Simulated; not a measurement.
## CaTiO3 (Perovskite): the dielectric response by several routes

Wanted: ε∞ of CaTiO3 (Perovskite) from perturbation theory, a sum over states and the RPA step of G0W0, with cost.

Program: an electronic-structure code. Level of theory: linear response on LDA, plane waves, PAW. Results are calculated unless marked as measured.

## (1) The starting structure

It takes space group Pnma (No. 62, orthorhombic). Conventional cell: a = 5.440 Å, b = 7.639 Å, c = 5.380 Å, α = 90.00°, β = 90.00°, γ = 90.00°. Nearest to Ca lie 10 O at 2.36 to 3.05 Å. Nearest to Ti lie 6 O at 1.95 to 1.96 Å. Nearest to O lie 2 Ti at 1.95 Å and 4 Ca at 2.36 to 3.05 Å. Nearest to O lie 2 Ti at 1.96 Å and 3 Ca at 2.38 to 2.66 Å. Farther neighbours and most contacts between anions are not listed.

The cell and positions come from the Crystallography Open Database and are kept as given unless a step says otherwise. The default PAW set here is soft_2. Its files were made with PBE.

## (2) Response to a homogeneous field

ε∞ sets how strongly the crystal screens. Perturbation theory gives it with local fields and without a sum over empty bands.

This step: dielectric response by perturbation theory, LDA, plane waves, PAW.

input.yaml

```yaml
crystal:
  lattice:
    - [5.44, 0.0, 0.0]
    - [0.0, 7.639, 0.0]
    - [0.0, 0.0, 5.38]
  atoms:
    - { symbol: Ca, position: [0.0356, 0.25, 0.00648] }
    - { symbol: Ca, position: [0.9644, 0.75, 0.99352] }
    - { symbol: Ca, position: [0.4644, 0.75, 0.50648] }
    - { symbol: Ca, position: [0.5356, 0.25, 0.49352] }
    - { symbol: Ti, position: [0.5, 0.0, 0.0] }
    - { symbol: Ti, position: [0.5, 0.5, 0.0] }
    - { symbol: Ti, position: [0.0, 0.0, 0.5] }
    - { symbol: Ti, position: [0.0, 0.5, 0.5] }
    - { symbol: O, position: [0.9839, 0.25, 0.5711] }
    - { symbol: O, position: [0.0161, 0.75, 0.4289] }
    - { symbol: O, position: [0.5161, 0.75, 0.0711] }
    - { symbol: O, position: [0.4839, 0.25, 0.9289] }
    - { symbol: O, position: [0.2888, 0.0373, 0.2897] }
    - { symbol: O, position: [0.7112, 0.5373, 0.7103] }
    - { symbol: O, position: [0.2112, 0.9627, 0.7897] }
    - { symbol: O, position: [0.7888, 0.4627, 0.2103] }
    - { symbol: O, position: [0.7112, 0.9627, 0.7103] }
    - { symbol: O, position: [0.2888, 0.4627, 0.2897] }
    - { symbol: O, position: [0.7888, 0.0373, 0.2103] }
    - { symbol: O, position: [0.2112, 0.5373, 0.7897] }
kpoints:
  mp_grid: { grid: [4, 4, 4] }
hamiltonian:
  xc: lda
scf:
  occupations: { method: fixed }
dielectric: {}
```

The run is started by

```
> dft run input.yaml --threads 24 --pin off --max-ram 82944MiB --backend cuda --events-out ev --progress --plain --runs-dir out --devices 1 --max-vram 78GiB
```

Numbers of over 12 decimals in the logs are rounded to 6 here.

Log:

```text
GPUs: using 1 of 1 available (devices: 1).
Engine: dft, aarch64-unknown-linux-gnu
Pseudopotentials: kind: paw
Pseudopotential: Ca, paw, valence charge 10, recommended cutoff 420 eV (normal), Ca.paw
Pseudopotential: Ti, paw, valence charge 12, recommended cutoff 420 eV (normal), Ti.paw
Pseudopotential: O, paw, valence charge 6, recommended cutoff 420 eV (normal), O.paw
Functional definition: SPW92
  exchange = slater_x
  correlation = pw_c
concurrent solve slots: 18 of 24 are kept, ahead of what memory takes: no pass of the eigensolver takes more rounds on 18
[...]
Crystal: 20 atoms, lattice volume = 223.572 Å³
Basis set: ecut = 420 eV, 4351 PW (Γ), exchange–correlation on 80×108×72 points (8 copies of the dense FFT grid, shifted against one another)
Bands: 100, of which v1, the nominal top of the filled ones, is band 80 counted from 1 (79 counted from 0)
Symmetry: 8 space group operations
k-points: 36 of 64 (irreducible under 1 space group operation, time reversal used)
Non-local potential: Ca, projectors of the file, l = 0: 3, l = 1: 2, l = 2: 2
Non-local potential: Ti, projectors of the file, l = 0: 3, l = 1: 2, l = 2: 3, l = 3: 1
Non-local potential: O, projectors of the file, l = 0: 2, l = 1: 2, l = 2: 1
PAW form: soft (Blöchl's): semilocal exchange-correlation on the pseudo side does not see the compensation charge
PAW frozen core: Ca, regenerated for the run's functional, and the local potential with it (the file was generated under x = pbe(κ = 0.804, μ = 0.219515), c = pbe(β = 0.066725))
PAW frozen core: Ti, regenerated for the run's functional, and the local potential with it (the file was generated under x = pbe(κ = 0.804, μ = 0.219515), c = pbe(β = 0.066725))
PAW frozen core: O, regenerated for the run's functional, and the local potential with it (the file was generated under x = pbe(κ = 0.804, μ = 0.219515), c = pbe(β = 0.066725))
PAW one-centre angular grid: Ca, 110 points (default); XC on 64 Gauss nodes
PAW one-centre angular grid: Ti, 590 points (default); XC on 64 Gauss nodes
PAW one-centre angular grid: O, 110 points (default); XC on 64 Gauss nodes
Initial density: superposition of atomic densities (neutral atoms: chi_scale 0, normalization atom), corrected by the library's trained network
Initial wavefunctions: pseudopotential atomic-orbital guess
[...]
Functional: x = slater, c = lda
SCF iter   1: F=—  HF=-23590.741198 eV  |F-HF|=—  |Δ(HF+E_count)|=         —  Δρ=2.03e-2  dr2=8.75e-1  ethr=1.77e-3  ⟨swp⟩=4.2  Hψ=12623  notcnv=0  defer=583
preconditioner: auto → Resta (q_TF=auto, 2.580 Å⁻¹)  ε∞=5.5  [insulator: Δε(μ)=2.080 eV  Ē_g=12.836 eV  n_scr=58 (ndim 8)  ℏωp=27.2 eV  f_vac=0.000  ε∞_Penn≈5.5]
SCF iter   2: F=—  HF=-23590.590192 eV  |F-HF|=—  |Δ(HF+E_count)|=   1.51e-1  Δρ=1.05e-2  dr2=1.94e-1  ethr=5.47e-4  ⟨swp⟩=2.0  Hψ=5619  notcnv=0  defer=574
[...]
SCF iter  10: F=-23590.548443 eV  HF=-23590.548443 eV  |F-HF|=6.55e-11  |Δ(HF+E_count)|=    0.00e0  Δρ=1.80e-7  dr2=9.92e-11  ethr=1.00e-12  ⟨swp⟩=12.4  Hψ=17557  notcnv=0
SCF 1 converged in 10 iterations: F = -23590.548443 eV  dr2 = 9.92e-11
  greatest PAW one-centre occupation: 0.999 electrons in one spin orbital (limit 2), on the Ti atom at site 7 (counted from 0), in its partial waves of l = 0
the response reads at least the filled bands of the reference SCF and the lowest empty band at each k-point, and that SCF's band table does not vouch for those bands. The notice of the band table in this run's record says why
[...]
DFPT response loops at Γ: preconditioner auto → Resta (q_TF=auto, 2.580 Å⁻¹)  ε∞=5.1 (no band partly filled); β = 1.00, the filter's whole step (`scf.mixing.beta` (0.50) is not read by the response loops at its default; to damp them type it under 1.00, their step now; it binds the ground state too); Broyden in place of MSR1
── the response to a field inside a basis, on 8×6×8 k-points: an SCF that follows is theirs, and a resumed run solves both again ──
[...]
Bands: 81, of which v1, the nominal top of the filled ones, is band 80 counted from 1 (79 counted from 0)
k-points: 48 of 384
[...]
Eigensolver: Dense (48 Hₖ)
[...]
SCF 1 converged in 5 iterations: F = -23590.362883 eV  dr2 = 8.65e-8
[...]
SCF converged after 10 iterations
[...]
k-point 35: bands = ["-46.7493", "-46.7493", "-46.7493", "-46.7493", "-28.6907", "-28.6907", "-28.6907", "-28.6907", "-23.4038", "-23.4038", "-23.4038", "-23.4038", "-23.3700", "-23.3700", "-23.3700", "-23.3700", "-23.3176", "-23.3176", "-23.3176", "-23.3176", "-10.3889", "-10.3889", "-10.3889", "-10.3889", "-10.1191", "-10.1191", "-10.1191", "-10.1191", "-9.9679", "-9.9679", "-9.9679", "-9.9679", "-7.2329", "-7.23 [...]
--- Dielectric response (ions clamped): 3 representative field directions + reference, inside a basis on a mesh of 384 k-points (Σ response iterations 15) ---
  ε∞ (high-frequency dielectric tensor):
        6.387110     0.000000     0.000000
        0.000000     6.347900     0.000000
        0.000000     0.000000     6.318833
  Born effective charges Z* (e; rows j = field, columns β = displacement):
    site 0:
         2.43875    0.00000   -0.18314
        -0.00000    2.43699   -0.00000
        -0.15158   -0.00000    2.48582
    site 1:
         2.43875    0.00000   -0.18314
        -0.00000    2.43699   -0.00000
        -0.15158   -0.00000    2.48582
    site 2:
         2.43875   -0.00000    0.18314
        -0.00000    2.43699   -0.00000
         0.15158   -0.00000    2.48582
    site 3:
         2.43875    0.00000    0.18314
        -0.00000    2.43699   -0.00000
         0.15158   -0.00000    2.48582
    site 4:
         7.06373   -0.04231   -0.47675
        -0.16361    7.08075   -0.65563
         0.61631    0.78462    6.99149
    site 5:
         7.06373    0.04231   -0.47675
         0.16361    7.08075    0.65563
         0.61631   -0.78462    6.99149
    site 6:
         7.06373   -0.04231    0.47675
        -0.16361    7.08075    0.65563
        -0.61631   -0.78462    6.99149
    site 7:
         7.06373    0.04231    0.47675
         0.16361    7.08075   -0.65563
        -0.61631    0.78462    6.99149
    site 8:
        -1.89282    0.00000   -0.13854
        -0.00000   -5.55470   -0.00000
         0.03618   -0.00000   -2.07337
    site 9:
        -1.89282    0.00000   -0.13854
        -0.00000   -5.55470   -0.00000
         0.03618   -0.00000   -2.07337
    site 10:
        -1.89282    0.00000    0.13854
        -0.00000   -5.55470   -0.00000
        -0.03618   -0.00000   -2.07337
    site 11:
        -1.89282    0.00000    0.13854
        -0.00000   -5.55470   -0.00000
        -0.03618   -0.00000   -2.07337
    site 12:
        -3.80483   -0.06691    1.78598
[...]
site 13:
[...]
site 14:
[...]
site 15:
[...]
site 16:
        -3.80483   -0.06691    1.78598
        -0.08326   -1.98152   -0.00709
         1.73261   -0.00008   -3.70197
    site 17:
        -3.80483    0.06691    1.78598
         0.08326   -1.98152    0.00709
         1.73261    0.00008   -3.70197
    site 18:
        -3.80483   -0.06691   -1.78598
        -0.08326   -1.98152    0.00709
        -1.73261    0.00008   -3.70197
    site 19:
        -3.80483    0.06691   -1.78598
         0.08326   -1.98152   -0.00709
        -1.73261   -0.00008   -3.70197
  Z* charge neutrality: 1.304e-2 e pre-enforcement
  solved inside a basis spanned on kpoints, on 8×6×8 k-points, taken by the longest dipole's decay: ε∞ is read to err by 2.0e-2, Z* by 8.0e-2 e (field_mesh: kpoints solves on kpoints); Z* is corrected for what the basis lacks
```

Wall time 13 s (1 × NVIDIA GB200 (shared by 2 runs) with 24 threads of Arm Neoverse V2, shared host); peak memory 5.1 GiB.

The column dr2 measures how far the density is from self-consistency, as an energy; F and HF (Harris–Foulkes) agree once it is small.

Numbers from this step:

- stated error of ε∞: 0.02

One over ε∞ averages 0.16, under the quarter of exact exchange in PBE0, which by this rule of thumb may open the gap too far.

High-frequency dielectric tensor:

```
6.39 0.00 0.00
0.00 6.35 0.00
0.00 0.00 6.32
```

Born effective charge (e), principal values of the symmetric part by kind of site:

| atom | atoms with these values | low | middle | high | mean |
| --- | --- | --- | --- | --- | --- |
| Ca1 | 4 | 2.29 | 2.44 | 2.63 | 2.45 |
| Ti5 | 4 | 6.88 | 7.08 | 7.18 | 7.05 |
| O9 | 4 | -5.55 | -2.09 | -1.88 | -3.17 |
| O13 | 8 | -5.51 | -2.04 | -1.93 | -3.16 |

In full for Ti5:

```
 7.06 -0.04 -0.48
-0.16  7.08 -0.66
 0.62  0.78  6.99
```

## (3) Independent-particle spectrum

The independent-particle spectrum shows where the oscillator strength lies, before excitons and local fields.

This step: independent-particle optics on LDA, plane waves, PAW.

Changes to input.yaml since step 2:

```diff
@@ -32,2 +32,4 @@
   occupations: { method: fixed }
-dielectric: {}
+  n_extra_bands: 153
+output:
+  optics: { e_range: [0, 25], de: 0.1, sigma: 0.2 }
```

Log:

```text
[...]
GPUs: using 1 of 1 available (devices: 1).
[...]
Crystal: 20 atoms, lattice volume = 223.572 Å³
Basis set: ecut = 420 eV, 4351 PW (Γ)
Bands: 233, of which v1, the nominal top of the filled ones, is band 80 counted from 1 (79 counted from 0)
[... 1 set-up line as in the run before ...]
[...]
k-points: 27 of 64
[...]
SCF iter   1: F=—  HF=-23590.741863 eV  |F-HF|=—  |Δ(HF+E_count)|=         —  Δρ=2.03e-2  dr2=8.76e-1  ethr=1.77e-3  ⟨swp⟩=4.0  Hψ=23136  notcnv=0  defer=4010
[...]
SCF iter   6: F=—  HF=-23590.547852 eV  |F-HF|=—  |Δ(HF+E_count)|=   7.46e-4  Δρ=1.00e-4  dr2=1.99e-5  ethr=2.22e-8  ⟨swp⟩=2.0  Hψ=3586  notcnv=0  defer=3977
[...]
SCF iter   9: F=—  HF=-23590.548434 eV  |F-HF|=—  |Δ(HF+E_count)|=   3.29e-8  Δρ=1.65e-6  dr2=6.89e-9  ethr=1.22e-10  ⟨swp⟩=2.0  Hψ=3003  notcnv=0  defer=3977
[...]
SCF iter  11: F=-23590.548434 eV  HF=-23590.548434 eV  |F-HF|=3.64e-12  |Δ(HF+E_count)|=  6.18e-11  Δρ=3.09e-8  dr2=1.99e-12  ethr=1.00e-12  ⟨swp⟩=12.6  Hψ=46386  notcnv=0
SCF 1 converged in 11 iterations: F = -23590.548434 eV  dr2 = 1.99e-12
[...]
SCF converged after 11 iterations
[...]
```

The job ended after 18 s (1 × NVIDIA GB200 (shared by 2 runs) with 24 threads; peak memory 6.8 GiB).

This step gave:

- ε∞ without local fields (xx, yy, zz): 6.593, 6.565, 6.566
- electrons in the f-sum (xx, yy, zz): 101.9, 101.9, 102.0
- bands in the explicit sum (the static value is completed to all bands): 233

The sum gives ε∞ = 6.59 and 6.57 without local fields.

The ε₂ has structure finer than the step of the table below, so its rows give means over 1 eV, whole bins alone (the curve runs from 0 to 25 eV). Peaks (eV: height): xx 4.4: 9.65, 8.0: 6.18, 19.3: 2.27; yy 4.4: 10.5, 8.1: 6.32, 19.3: 2.31; zz 4.3: 9.54, 8.0: 6.55, 19.4: 2.30.

Independent particles, no local fields, Gaussian width 0.2 eV. ε₂ against photon energy; means over each step:

| photon energy (eV) | xx | yy | zz |
| --- | --- | --- | --- |
| 1 | 0 | 0 | 0 |
| 2 | 0.138 | 0.119 | 0.116 |
| 3 | 4.11 | 3.79 | 3.86 |
| 4 | 7.75 | 7.92 | 7.72 |
| 5 | 5.38 | 5.48 | 5.27 |
| 6 | 3.78 | 3.70 | 3.85 |
| 7 | 4.54 | 4.27 | 4.39 |
| 8 | 5.68 | 5.61 | 6.02 |
| 9 | 4.18 | 4.78 | 4.46 |
| 10 | 2.96 | 2.97 | 2.81 |
| 11 | 2.16 | 2.42 | 2.46 |
| 12 | 1.09 | 1.10 | 1.26 |
| 13 | 0.778 | 0.620 | 0.803 |
| 14 | 0.794 | 0.701 | 0.788 |
| 15 | 0.748 | 0.827 | 0.753 |
| 16 | 0.885 | 0.974 | 0.870 |
| 17 | 1.36 | 1.28 | 1.29 |
| 18 | 1.32 | 1.31 | 1.37 |
| 19 | 1.96 | 1.91 | 1.90 |
| 20 | 2.00 | 1.87 | 1.81 |
| 21 | 1.38 | 1.40 | 1.36 |
| 22 | 0.870 | 0.943 | 0.938 |
| 23 | 0.915 | 1.00 | 0.967 |
| 24 | 0.796 | 0.775 | 0.852 |

The loss function has structure finer than the step of the table below, so its rows give means over 1 eV, whole bins alone (the curve runs from 0 to 25 eV). Peaks (eV: height): xx 12.5: 1.20, 14.6: 0.598, 21.7: 0.950; yy 12.6: 1.56, 21.5: 0.854; zz 12.7: 1.19, 21.7: 0.868.

Independent particles, no local fields, Gaussian width 0.2 eV. Loss function against photon energy; means over each step:

| photon energy (eV) | xx | yy | zz |
| --- | --- | --- | --- |
| 1 | 0 | 0 | 0 |
| 2 | 0.00142 | 0.00129 | 0.00125 |
| 3 | 0.0377 | 0.0354 | 0.0364 |
| 4 | 0.0706 | 0.0651 | 0.0689 |
| 5 | 0.182 | 0.183 | 0.180 |
| 6 | 0.169 | 0.172 | 0.161 |
| 7 | 0.142 | 0.150 | 0.143 |
| 8 | 0.163 | 0.152 | 0.149 |
| 9 | 0.240 | 0.208 | 0.223 |
| 10 | 0.332 | 0.328 | 0.350 |
| 11 | 0.434 | 0.381 | 0.390 |
| 12 | 0.891 | 0.815 | 0.745 |
| 13 | 0.971 | 1.18 | 1.06 |
| 14 | 0.554 | 0.518 | 0.647 |
| 15 | 0.458 | 0.423 | 0.491 |
| 16 | 0.283 | 0.327 | 0.321 |
| 17 | 0.337 | 0.354 | 0.324 |
| 18 | 0.338 | 0.351 | 0.359 |
| 19 | 0.311 | 0.307 | 0.326 |
| 20 | 0.463 | 0.486 | 0.502 |
| 21 | 0.711 | 0.693 | 0.679 |
| 22 | 0.819 | 0.740 | 0.770 |
| 23 | 0.605 | 0.637 | 0.606 |
| 24 | 0.535 | 0.576 | 0.575 |

Independent particles, no local fields, Gaussian width 0.2 eV. ε₁ against photon energy:

| photon energy (eV) | xx | yy | zz |
| --- | --- | --- | --- |
| 0 | 6.54 | 6.51 | 6.51 |
| 1 | 6.80 | 6.76 | 6.76 |
| 2 | 8.03 | 7.94 | 7.94 |
| 3 | 9.38 | 9.36 | 9.33 |
| 4 | 7.40 | 8.22 | 7.77 |
| 5 | 0.493 | 0.350 | 0.474 |
| 6 | 2.62 | 2.66 | 2.91 |
| 7 | 3.68 | 3.49 | 3.52 |
| 8 | 1.51 | 2.55 | 1.66 |
| 9 | -0.405 | -0.502 | -0.627 |
| 10 | -0.341 | -0.500 | -0.394 |
| 11 | -0.565 | -0.698 | -0.342 |
| 12 | -0.278 | -0.582 | -0.474 |
| 13 | 0.449 | 0.367 | 0.317 |
| 14 | 0.973 | 0.949 | 0.823 |
| 15 | 1.05 | 1.11 | 0.954 |
| 16 | 1.53 | 1.43 | 1.38 |
| 17 | 1.44 | 1.37 | 1.55 |
| 18 | 1.51 | 1.42 | 1.41 |
| 19 | 1.67 | 1.74 | 1.58 |
| 20 | 0.581 | 0.620 | 0.650 |
| 21 | 0.280 | 0.190 | 0.447 |
| 22 | 0.568 | 0.629 | 0.590 |
| 23 | 0.861 | 0.743 | 0.873 |
| 24 | 0.864 | 0.780 | 0.802 |
| 25 | 1.64 | 1.63 | 1.51 |

## (4) RPA screening from the G0W0 run

Now the one-shot GW correction: screening in the RPA, then the self-energy of the levels asked for.

This step: G0W0 on LDA, plane waves, PAW.

Changes to input.yaml since step 3:

```diff
@@ -27,3 +27,3 @@
 kpoints:
-  mp_grid: { grid: [4, 4, 4] }
+  mp_grid: { grid: [4, 2, 4] }
 hamiltonian:
@@ -32,4 +32,7 @@
   occupations: { method: fixed }
-  n_extra_bands: 153
-output:
-  optics: { e_range: [0, 25], de: 0.1, sigma: 0.2 }
+gw:
+  n_empty_bands: 932
+  ecut_chi: 150.0
+  qp_bands: [v4, c4]
+  qp_kpoints: band_edges
+  screening: { model: contour_deformation }
```

Log:

```text
GPUs: using 1 of 1 available (devices: 1).
[...]
Crystal: 20 atoms, lattice volume = 223.572 Å³
Basis set: ecut = 420 eV, 4351 PW (Γ)
Bands: 100, of which v1, the nominal top of the filled ones, is band 80 counted from 1 (79 counted from 0)
[... 1 set-up line as in the run before ...]
[...]
k-points: 18 of 32
[...]
11    82     12.0743   -14.0259    -6.9652   -22.4084  0.7107    13.5475    13.4917  root
    11    83     12.1140   -14.1333    -6.9166   -22.4621  0.7102    13.5819    13.5262  root
[...]
17    81     11.9942   -14.2726    -6.8105   -22.4927  0.7119    13.4577    13.4038  root
    17    82     11.9942   -14.2726    -6.8105   -22.4927  0.7119    13.4577    13.4038  root
    17    83     11.9942   -14.2726    -6.8105   -22.4927  0.7119    13.4577    13.4038  root
    17    84     11.9942   -14.2726    -6.8105   -22.4927  0.7119    13.4577    13.4038  root
[key lines of the parts left out:]
SCF converged after 8 iterations
```

The job ended after 46 s (1 × NVIDIA GB200 (shared by 2 runs) with 24 threads; peak memory 5 GiB).

Numbers from this step:

```
bands summed                                 : 1012
RPA ε∞ on this mesh (eigenvalues)            : 6.215, 6.327, 6.471
plane waves in the screening matrix          : 923
G0W0 gap on the mesh                         : 4.057 eV
k of the valence top                         : 0, 0, 0
k of the conduction bottom                   : 0, 0, 0
starting gap on the mesh                     : 2.334 eV
least direct G0W0 gap on the computed points : 4.057 eV
```

The gap on the mesh goes from 2.33 eV to 4.06 eV, a correction of +1.72 eV. Between the two edge states, bare exchange in place of the xc potential would open the gap by 12.59 eV, and correlation takes back 10.88 eV.

Mean over the mesh in bins of 0.25 1/Å. Static inverse dielectric function, diagonal against length of q+G:

| length of q+G (Å⁻¹) | static inverse dielectric function, diagonal |
| --- | --- |
| 0.29 | 0.181 |
| 0.52 | 0.221 |
| 0.77 | 0.277 |
| 1.00 | 0.334 |
| 1.26 | 0.405 |
| 1.51 | 0.470 |
| 1.75 | 0.532 |
| 2.00 | 0.588 |
| 2.25 | 0.640 |
| 2.50 | 0.685 |
| 2.74 | 0.725 |
| 3.00 | 0.762 |
| 3.26 | 0.792 |
| 3.51 | 0.817 |
| 3.75 | 0.838 |
| 4.00 | 0.857 |
| 4.25 | 0.874 |
| 4.51 | 0.890 |
| 4.76 | 0.904 |
| 5.01 | 0.916 |
| 5.26 | 0.928 |
| 5.50 | 0.938 |
| 5.76 | 0.947 |
| 6.00 | 0.955 |
| 6.20 | 0.961 |

## (5) The values together

Times are wall times on 1 × NVIDIA GB200 (shared by 2 runs) with 24 threads of Arm Neoverse V2, shared host, good to a factor of about two.

| method | mesh | ε∞, low | middle | high | mean | time |
| --- | --- | --- | --- | --- | --- | --- |
| perturbation theory (local fields and xc kernel) | 4×4×4 (response on 384 points) | 6.32 | 6.35 | 6.39 | 6.35 | 13 s |
| sum over states (no local fields) | 4×4×4 | 6.57 | 6.57 | 6.59 | 6.57 | 18 s |
| RPA with local fields, on the GW mesh | 4×2×4 | 6.22 | 6.33 | 6.47 | 6.34 | 46 s |

## (6) What came out

* perturbation theory (local fields and xc kernel): 6.32, 6.35, 6.39
* sum over states (no local fields): 6.57, 6.57, 6.59
* RPA with local fields, on the GW mesh: 6.22, 6.33, 6.47

**Reading.** Mean Born effective charge: Ca1 2.45, Ti5 7.05, O9 -3.17, O13 -3.16 e. The most distinct maxima of the ε₂ (xx) lie at 4.4, 8.0 and 19.3 eV, the highest at 4.4 eV. The most distinct maxima of the loss function (xx) lie at 12.5, 14.6 and 21.7 eV, the highest at 12.5 eV. The sum without local fields gives 6.57 in the mean against 6.35 by perturbation theory; local fields lower ε∞ and the xc kernel gives part of it back, though the sum also carries the error of its own mesh. The RPA values on the 4×2×4 mesh average 1.00 times those of perturbation theory (means 6.34 and 6.35). Without the xc kernel RPA should lie a little lower; here the means agree. LDA usually puts the gap too low, which tends to raise ε∞. Ions are clamped, so the lattice part of the static constant is not in these numbers.

[Paths, hosts, dates, memory and timing lines, banners, echoed tables and standing remarks are left out of the program output.]

[Logs are printed without paths, hosts, clocks, repeated set-up lines and the standing remarks that a program may print on its own settings, such as how far it seeks lower states.]

[Runs of the session that timed out or met a known fault of the program may be left out.]

[Cells called generated may have been cut or substituted from an entry of the Crystallography Open Database or the Materials Project.]

[Hosts, paths, dates, database ids (printed as entryN), source tags and the programs' standing remarks are cut or masked in the printed files.]
